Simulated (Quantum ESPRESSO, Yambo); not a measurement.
Planning a run of Quantum ESPRESSO 7.5 on ZrS2 (P-3m1). The input:

```
&control
  calculation = 'nscf'
  prefix = 'x'
  outdir = 'o'
  pseudo_dir = 'pseudo'
/
&system
  ibrav = 0
  nat = 3
  ntyp = 2
  ecutwfc = 58.0
  nbnd = 78
  force_symmorphic = .true.
/
&electrons
  conv_thr = 1e-9
  electron_maxstep = 80
  diago_full_acc = .true.
  diago_thr_init = 5e-6
/
ATOMIC_SPECIES
  Zr 91.224 Zr.upf
  S 32.06 S.upf
CELL_PARAMETERS angstrom
  3.6913825498 0.0000000000 0.0000000000
  -1.8456912749 3.1968310632 0.0000000000
  0.0000000000 0.0000000000 6.0410770100
ATOMIC_POSITIONS crystal
  Zr 0.0000000000 0.0000000000 0.0000000000
  S 0.6666666667 0.3333333333 0.7620900300
  S 0.3333333333 0.6666666667 0.2379099700
K_POINTS automatic
  9 9 6 0 0 0
```

```sh
OMP_NUM_THREADS=1 mpirun -n 4 pw.x -nk 4 -in pw.in > pw.out
```

Question: Estimate wall time and host memory on 4 MPI ranks of Arm Neoverse V1, shared host.

It took 35 s; on shared hardware allow 18 s to 70 s. Peak host memory was 0.3 GiB.

[Paths, hosts, dates, memory and timing lines, banners, echoed tables and standing remarks are left out of the program output.]

[Logs are printed without paths, hosts, clocks, repeated set-up lines and the standing remarks that a program may print on its own settings, such as how far it seeks lower states.]

[Runs of the session that timed out or met a known fault of the program may be left out.]

[Hosts, paths, dates, database ids (printed as entryN), source tags and the programs' standing remarks are cut or masked in the printed files.]
